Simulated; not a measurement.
# LuNi5: which magnetic order is lowest

A self-consistent run ends on one state, which hangs on the start. Several orders of LuNi5 are therefore started and their energies compared.

Calculated with an electronic-structure code; PBEsol; plane-wave spin-polarised DFT, collinear, default PAW files, self-consistent single point.

## 1. Starting point

Symmetry: P6/mmm, No. 191, hexagonal system. Conventional cell: a = 4.834 Å, b = 4.834 Å, c = 3.969 Å, α = 90.00°, β = 90.00°, γ = 120.00°. Nearest to Lu lie 6 Ni at 2.79 Å. Ni has 8 Ni at 2.42 to 2.43 Å nearest. Nearest to Ni lie 9 Ni at 2.43 to 2.79 Å and 3 Lu at 2.79 Å. Farther neighbours are not listed.

## 2. Start 1: ferro +++++

The first start has every moment pointing the same way.

input.yaml

```yaml
crystal:
  lattice:
    - [4.834, 0.0, 0.0]
    - [-2.417, 4.1863668019, 0.0]
    - [0.0, 0.0, 3.969]
  atoms:
    - { symbol: Lu, position: [0.0, 0.0, 0.0] }
    - { symbol: Ni, position: [0.5, 0.0, 0.5], spin: 1.0 }
    - { symbol: Ni, position: [0.5, 0.5, 0.5], spin: 1.0 }
    - { symbol: Ni, position: [0.0, 0.5, 0.5], spin: 1.0 }
    - { symbol: Ni, position: [0.3333333333, 0.6666666667, 0.0], spin: 1.0 }
    - { symbol: Ni, position: [0.6666666667, 0.3333333333, 0.0], spin: 1.0 }
magnetization:
  spin_polarized: true
kpoints:
  mp_grid: { grid: [8, 8, 8] }
hamiltonian:
  xc: pbesol
scf:
  occupations: { method: fermi_dirac, width: 0.15 }
checkpoint:
  write: ground.run
  compress: false
  write_wavefunctions: false
  write_every: 100000
```

Command:

```sh
$ dft run input.yaml --threads 4 --pin off --max-ram 8192MiB --backend cpu --events-out ev --progress --plain --runs-dir out
```

Numbers of over 12 decimals in the logs are rounded to 6 here.

Output:

```text
band count auto-derived: 73 (N_el = 115.0; filled up to band 58; 72 by the electrons, moments and atoms)
Engine: dft, x86_64-unknown-linux-gnu
Pseudopotentials: kind: paw
Pseudopotential: Lu, paw, valence charge 25, recommended cutoff 420 eV (normal), Lu.paw
Pseudopotential: Ni, paw, valence charge 18, recommended cutoff 420 eV (normal), Ni.paw
Functional definition: PBEsol
  exchange = pbesol_x
  correlation = pbesol_c
Crystal: 6 atoms, lattice volume = 80.320 Å³
Basis set: ecut = 420 eV, 1573 PW (Γ)
Bands: 73, of which v1, the nominal top of the filled ones, is band 58 counted from 1 (57 counted from 0)
Symmetry: 24 space group operations
Space group: P6/mmm (ITA 191), of the structure as read, at distance tolerance 4.3e-5 Å
Magnetic group: BNS 191.233 (UNI 1463), of the structure as read, at distance tolerance 4.3e-5 Å
k-points: 50 of 512
Non-local potential: Lu, projectors of the file, l = 0: 3, l = 1: 2, l = 2: 2, l = 3: 3
Non-local potential: Ni, projectors of the file, l = 0: 3, l = 1: 2, l = 2: 3, l = 3: 1
PAW form: soft (Blöchl's): semilocal exchange-correlation on the pseudo side does not see the compensation charge
PAW frozen core: Lu, regenerated for the run's functional, and the local potential with it (the file was generated under x = pbe(κ = 0.804, μ = 0.219515), c = pbe(β = 0.066725))
PAW frozen core: Ni, regenerated for the run's functional, and the local potential with it (the file was generated under x = pbe(κ = 0.804, μ = 0.219515), c = pbe(β = 0.066725))
PAW one-centre angular grid: Lu, 590 points (default); XC on 64 Gauss nodes
PAW one-centre angular grid: Ni, 590 points (default); XC on 64 Gauss nodes
Initial density: superposition of atomic densities (chi_scale 0.1, normalization cell, long waves kept (reshape's long-wave potential 0.00 eV rms))
Starting moments: Σ|m| = 5 μB on 5 of 6 sites
Initial wavefunctions: pseudopotential atomic-orbital guess
Functional: x = pbesol(κ = 0.804, μ = 0.123457), c = pbesol(β = 0.046)
SCF iter   1: F=—  HF=-43640.585617 eV  |F-HF|=—  |Δ(HF+E_count)|=         —  Δρ=1.36e-1 (↑1.36e-1 ↓6.64e-2)  dr2=2.23e1  dr2_m=1.29e0  M=2.728 μB ∫|m|=3.112 μB  β_m=0.30  ethr=3.10e-3  ⟨swp⟩=5.9  Hψ=30591  notcnv=0
Mixer restart at iter 1: flushing history
preconditioner: auto → Kerker (q_TF=auto, 2.896 Å⁻¹)  [metal: Δε(μ)=0.020 eV  Ē_g=10.384 eV  σ=0.150 eV  W_gap=0.03  n_scr=26 (ndim 8)  ℏωp=35.4 eV  f_vac=0.000  D(μ)=8.51/eV (n_scr^D=130)]
spin=Collinear: Kerker preconditioning applied to the charge; magnetization (m = ρ↑ − ρ↓) channel mixes plain (no charge-response kernel on spin).
SCF iter   2: F=—  HF=-43633.322253 eV  |F-HF|=—  |Δ(HF+E_count)|=    7.26e0  Δρ=4.92e-2 (↑3.29e-2 ↓4.92e-2)  dr2=4.81e-1  dr2_m=1.06e0  M=2.309 μB ∫|m|=2.719 μB  β_m=0.30  ethr=3.10e-3  ⟨swp⟩=3.8  Hψ=16261  notcnv=0  defer=238
SCF iter   3: F=—  HF=-43634.867460 eV  |F-HF|=—  |Δ(HF+E_count)|=    1.55e0  Δρ=4.53e-2 (↑2.87e-2 ↓4.53e-2)  dr2=3.55e-1  dr2_m=9.16e-1  M=1.985 μB ∫|m|=2.389 μB  β_m=0.43  ethr=4.18e-4  ⟨swp⟩=3.0  Hψ=16324  notcnv=0  defer=264
SCF iter   4: F=—  HF=-43637.399074 eV  |F-HF|=—  |Δ(HF+E_count)|=    2.53e0  Δρ=4.84e-2 (↑9.94e-3 ↓4.84e-2)  dr2=1.18e0  dr2_m=5.57e-1  M=1.328 μB ∫|m|=1.680 μB  β_m=0.31  ethr=3.08e-4  ⟨swp⟩=2.9  Hψ=14009  notcnv=0  defer=265
SCF iter   5: F=—  HF=-43638.300580 eV  |F-HF|=—  |Δ(HF+E_count)|=   9.02e-1  Δρ=2.48e-2 (↑2.48e-2 ↓1.25e-2)  dr2=1.65e-1  dr2_m=2.24e-1  M=0.948 μB ∫|m|=1.197 μB  β_m=0.60  ethr=3.08e-4  ⟨swp⟩=3.5  Hψ=17373  notcnv=0  defer=277
SCF iter   6: F=—  HF=-43638.363664 eV  |F-HF|=—  |Δ(HF+E_count)|=   6.31e-2  Δρ=1.42e-2 (↑1.42e-2 ↓1.22e-2)  dr2=2.78e-1  dr2_m=2.46e-3  M=0.227 μB ∫|m|=0.327 μB  β_m=0.69  ethr=1.44e-4  ⟨swp⟩=3.1  Hψ=18999  notcnv=0  defer=276
SCF iter   7: F=—  HF=-43638.424043 eV  |F-HF|=—  |Δ(HF+E_count)|=   6.04e-2  Δρ=6.59e-3 (↑6.59e-3 ↓4.17e-3)  dr2=5.15e-2  dr2_m=2.55e-3  M=0.215 μB ∫|m|=0.303 μB  β_m=0.85  ethr=1.44e-4  ⟨swp⟩=2.2  Hψ=13006  notcnv=0  defer=276
SCF iter   8: F=—  HF=-43638.444778 eV  |F-HF|=—  |Δ(HF+E_count)|=   2.07e-2  Δρ=4.74e-3 (↑4.74e-3 ↓3.92e-3)  dr2=4.16e-2  dr2_m=4.73e-4  M=0.140 μB ∫|m|=0.194 μB  β_m=0.62  ethr=4.47e-5  ⟨swp⟩=2.0  Hψ=15105  notcnv=0  defer=281
SCF iter   9: F=—  HF=-43638.434533 eV  |F-HF|=—  |Δ(HF+E_count)|=   1.02e-2  Δρ=2.17e-3 (↑2.17e-3 ↓1.71e-3)  dr2=9.43e-3  dr2_m=2.34e-4  M=0.110 μB ∫|m|=0.157 μB  β_m=0.75  ethr=3.62e-5  ⟨swp⟩=2.0  Hψ=11235  notcnv=0  defer=272
[...]
SCF iter  11: F=—  HF=-43638.443510 eV  |F-HF|=—  |Δ(HF+E_count)|=   2.62e-3  Δρ=1.25e-3 (↑1.25e-3 ↓1.14e-3)  dr2=3.67e-3  dr2_m=8.38e-6  M=0.023 μB ∫|m|=0.033 μB  β_m=0.94  ethr=6.62e-6  ⟨swp⟩=1.9  Hψ=8532  notcnv=0  defer=270
SCF iter  12: F=—  HF=-43638.443246 eV  |F-HF|=—  |Δ(HF+E_count)|=   2.64e-4  Δρ=3.35e-4 (↑3.30e-4 ↓3.35e-4)  dr2=3.14e-4  dr2_m=2.16e-7  M=0.001 μB ∫|m|=0.002 μB  β_m=0.86  ethr=3.19e-6  ⟨swp⟩=2.0  Hψ=11637  notcnv=0  defer=270
SCF iter  13: F=—  HF=-43638.443211 eV  |F-HF|=—  |Δ(HF+E_count)|=   3.49e-5  Δρ=9.56e-5 (↑4.72e-5 ↓9.56e-5)  dr2=1.10e-5  dr2_m=1.33e-6  M=0.007 μB ∫|m|=0.009 μB  β_m=0.93  ethr=2.73e-7  ⟨swp⟩=2.1  Hψ=12574  notcnv=0  defer=270
SCF iter  14: F=—  HF=-43638.443213 eV  |F-HF|=—  |Δ(HF+E_count)|=   1.42e-6  Δρ=8.84e-5 (↑8.21e-5 ↓8.84e-5)  dr2=1.96e-5  dr2_m=5.31e-8  M=0.000 μB ∫|m|=0.000 μB  β_m=0.93  ethr=9.58e-9  ⟨swp⟩=2.2  Hψ=13138  notcnv=0  defer=270
SCF iter  15: F=—  HF=-43638.443215 eV  |F-HF|=—  |Δ(HF+E_count)|=   2.56e-6  Δρ=3.94e-5 (↑3.34e-5 ↓3.94e-5)  dr2=3.33e-6  dr2_m=1.64e-8  M=0.001 μB ∫|m|=0.001 μB  β_m=0.82  ethr=9.58e-9  ⟨swp⟩=2.0  Hψ=11256  notcnv=0  defer=270
SCF iter  16: F=—  HF=-43638.443214 eV  |F-HF|=—  |Δ(HF+E_count)|=   1.01e-6  Δρ=5.05e-5 (↑5.05e-5 ↓4.32e-5)  dr2=5.02e-6  dr2_m=2.98e-8  M=0.001 μB ∫|m|=0.002 μB  β_m=0.82  ethr=2.90e-9  ⟨swp⟩=2.1  Hψ=13106  notcnv=0  defer=269
SCF iter  17: F=—  HF=-43638.443215 eV  |F-HF|=—  |Δ(HF+E_count)|=   2.65e-7  Δρ=1.96e-5 (↑1.90e-5 ↓1.96e-5)  dr2=9.68e-7  dr2_m=2.20e-9  M=0.000 μB ∫|m|=0.000 μB  β_m=0.91  ethr=2.90e-9  ⟨swp⟩=2.0  Hψ=11911  notcnv=0  defer=270
SCF iter  18: F=—  HF=-43638.443215 eV  |F-HF|=—  |Δ(HF+E_count)|=   7.83e-8  Δρ=1.29e-5 (↑1.29e-5 ↓1.22e-5)  dr2=3.72e-7  dr2_m=1.89e-9  M=0.000 μB ∫|m|=0.000 μB  β_m=0.78  ethr=8.42e-10  ⟨swp⟩=2.0  Hψ=9755  notcnv=0  defer=270
SCF iter  19: F=—  HF=-43638.443215 eV  |F-HF|=—  |Δ(HF+E_count)|=   1.37e-8  Δρ=2.94e-6 (↑2.74e-6 ↓2.94e-6)  dr2=1.76e-8  dr2_m=6.94e-11  M=-0.000 μB ∫|m|=0.000 μB  β_m=0.72  ethr=3.23e-10  ⟨swp⟩=2.0  Hψ=10924  notcnv=0  defer=270
SCF iter  20: F=-43638.443215 eV  HF=-43638.443215 eV  |F-HF|=3.88e-8  |Δ(HF+E_count)|=   1.32e-9  Δρ=3.98e-6 (↑3.98e-6 ↓3.94e-6)  dr2=4.03e-8  dr2_m=1.59e-11  M=-0.000 μB ∫|m|=0.000 μB  ethr=1.53e-11  ⟨swp⟩=2.5  Hψ=26367  notcnv=0
SCF 1 converged in 20 iterations: F = -43638.443215 eV  dr2 = 4.03e-8
  greatest PAW one-centre occupation: 1.001 electrons in one spin orbital (limit 2), on the Ni atom at site 5 (counted from 0), in its partial waves of l = 1
WARN: the starting moments were not kept: the SCF closed with an absolute magnetisation of 6.5e-5 μB, where they sum to 5 μB in size (5 sites). That is at most 0.1 of that sum. Measured as dr2_m measures the in/out step, that magnetisation stands 1.9e-9 eV from none, at or under the dr2_threshold of 1.0e-7 eV: it is no larger than a step whose dr2_m would equal this threshold. The system may hold no moment; this SCF  [...]
SCF converged after 20 iterations
Magnetization: -0.0000 μB (57.5000 up, 57.5000 down)
Absolute magnetization: 0.0001 μB (∫|ρ↑−ρ↓|, with the PAW one-centre terms)
Spin contamination: 0.0000 ħ² per cell (⟨S²⟩ above its minimum at these occupations)
Per-site moments (μB) at R_I (Å): [(1.294870064067358e-6, 1.151251), (-1.2295427783668696e-5, 0.997013), (-1.2295427783820569e-5, 0.997013), (-1.2295427784066357e-5, 0.997013), (-9.997207204310704e-6, 1.000730), (-9.997207204653164e-6, 1.000730)]
Free energy (F): -43638.443215 eV
Harris-Foulkes:  -43638.443215 eV  (|F-HF|=3.88e-8)
Internal energy: -43637.882435 eV  (E = F + TS)
E sigma→0 (E₀):  -43638.162825 eV
Entropy (-TS):   -0.560780 eV (-93.463 meV/atom)
Fermi energy:    16.941574 eV
--- Per-component energies (eV) ---
  E_band       = -1418.024986
  E_kinetic    = 1835.563404
  E_local      = -24474.425207  (includes V_loc(G=0)·N_el)
  E_nonlocal   = 3762.954784
  E_hartree    = 10265.546694
  E_xc         = -639.441893
  E_vxc        = -804.877765  (∫ρ·V_xc dr)
  E_paw        = -15229.899889  (= ΣΔE_a)
  E_vpaw       = -2268.339929  (= ΣTr[D̂ρ^β])
  E_aug_tail   = 0.003067  (compensation charges beyond the density's cutoff)
  E_ewald      = -19160.362008
  E_core_change = 2.178612  (= ΣΔE_core)
  E_smearing   = -0.560780  (= −TS)
  E_closure    = -0.000000  (closes the sum)
  Σ components = -43638.443215   (vs F -43638.443215, Δ=0.00e0)
```

Run time: 13 s. Hardware: 4 threads of INTEL XEON PLATINUM 8581C at 2.10GHz (Emerald Rapids), shared host; peak memory 0.81 GiB.

In the SCF lines HF is the Harris–Foulkes energy and dr2 the Hartree energy of the density residual, in eV; the loop may stop once dr2 is under the threshold and the program's other checks hold. Hψ counts applications of the Hamiltonian.

The site moment vanishes on all atoms.

The run ends non-magnetic by the rule used here (no moment over 0.15 μB; the largest is 0.000).

## 3. Run 2 (ferri +++−−)

Now an order with opposed moments, at the same cutoff and smearing.

input.yaml, the sections that differ from step 2:

```yaml
crystal:
  lattice:
    - [4.834, 0.0, 0.0]
    - [-2.417, 4.1863668019, 0.0]
    - [0.0, 0.0, 3.969]
  atoms:
    - { symbol: Lu, position: [0.0, 0.0, 0.0] }
    - { symbol: Ni, position: [0.5, 0.0, 0.5], spin: 1.0 }
    - { symbol: Ni, position: [0.5, 0.5, 0.5], spin: 1.0 }
    - { symbol: Ni, position: [0.0, 0.5, 0.5], spin: 1.0 }
    - { symbol: Ni, position: [0.3333333333, 0.6666666667, 0.0], spin: -1.0 }
    - { symbol: Ni, position: [0.6666666667, 0.3333333333, 0.0], spin: -1.0 }
# magnetization, kpoints, hamiltonian, scf, checkpoint: as in step 2
```

Output:

```text
[...]
Crystal: 6 atoms, lattice volume = 80.320 Å³
Basis set: ecut = 420 eV, 1573 PW (Γ)
Bands: 73, of which v1, the nominal top of the filled ones, is band 58 counted from 1 (57 counted from 0)
Symmetry: 24 space group operations
[...]
k-points: 50 of 512
[...]
Starting moments: Σ|m| = 5 μB on 5 of 6 sites
[...]
SCF iter   1: F=—  HF=-43640.870761 eV  |F-HF|=—  |Δ(HF+E_count)|=         —  Δρ=1.32e-1 (↑1.25e-1 ↓1.32e-1)  dr2=2.25e1  dr2_m=4.98e0  M=1.198 μB ∫|m|=1.597 μB  β_m=0.30  ethr=3.10e-3  ⟨swp⟩=5.9  Hψ=30960  notcnv=0  defer=1
[...]
SCF iter  21: F=-43638.443215 eV  HF=-43638.443215 eV  |F-HF|=4.52e-9  |Δ(HF+E_count)|=  3.20e-10  Δρ=1.41e-6 (↑1.41e-6 ↓1.37e-6)  dr2=4.77e-9  dr2_m=9.04e-13  M=-0.000 μB ∫|m|=0.000 μB  ethr=1.00e-12  ⟨swp⟩=2.9  Hψ=28423  notcnv=0
SCF 1 converged in 21 iterations: F = -43638.443215 eV  dr2 = 4.77e-9
[...]
SCF converged after 21 iterations
Magnetization: -0.0000 μB (57.5000 up, 57.5000 down)
Absolute magnetization: 0.0000 μB (∫|ρ↑−ρ↓|, with the PAW one-centre terms)
[...]
Per-site moments (μB) at R_I (Å): [(2.602734126562324e-7, 1.151251), (-2.66486193980483e-6, 0.997013), (-2.664861939632002e-6, 0.997013), (-2.664861939867049e-6, 0.997013), (-2.0444892796311156e-6, 1.000730), (-2.0444892797208706e-6, 1.000730)]
Free energy (F): -43638.443215 eV
[...]
Internal energy: -43637.882434 eV  (E = F + TS)
E sigma→0 (E₀):  -43638.162824 eV
Entropy (-TS):   -0.560781 eV (-93.464 meV/atom)
Fermi energy:    16.941556 eV
[...]
--- Band table (eV; the first three rows and the last of 100) ---
  k-point 0 ↑: bands = [... 54 lower, 17.0278, 17.0278, 17.1435, 18.1139, 18.3258, 18.5234, 18.5234, 19.2845, ... 11 higher]
  k-point 1 ↑: bands = [... 54 lower, 16.8514, 16.8514, 17.1435, 17.2684, 18.2959, 18.4237, 18.4237, 19.2346, ... 11 higher]
  k-point 2 ↑: bands = [... 54 lower, 16.4139, 16.4178, 16.4178, 17.1436, 18.1284, 18.1284, 18.1926, 18.7378, ... 11 higher]
  k-point 49 ↓: bands = [... 54 lower, 16.3004, 16.4258, 16.6297, 16.8268, 17.2345, 17.3205, 17.8658, 18.3929, ... 11 higher]
```

Wall time 34 s (4 threads); peak memory 0.99 GiB.

The site moment vanishes on all atoms.

The run ends non-magnetic by the rule used here (no moment over 0.15 μB; the largest is 0.000).

## 4. Summary of results

- lowest state found: non-magnetic
- starts that kept a moment: 0 of 2

None of the 2 starts keeps a moment, so these runs find no magnetism at this level; orders in larger cells may still exist. The runs' energies spread over under 0.001 meV an atom.

**Limits.** Only free energies at a smearing of 0.15 eV are compared; with states at the Fermi level the differences shift at zero width. Only the starts of this study were tried; further patterns, canted and longer-period orders are not in the ranking. The cell is a database entry; whether it is the phase that this substance takes at low temperature was not checked, so the results belong to this structure alone.

[Logs and program files are shortened in this print: banners, set-up blocks, solver, clock and traceback lines can be left out without a mark of their own.]

[Logs are printed without paths, hosts, clocks, repeated set-up lines and the standing remarks that a program may print on its own settings, such as how far it seeks lower states.]

[Hosts, paths, dates, database ids (printed as entryN), source tags and the programs' standing remarks are cut or masked in the printed files.]

[Where a cell is said to come from a database of computed structures, the database is the Materials Project.]
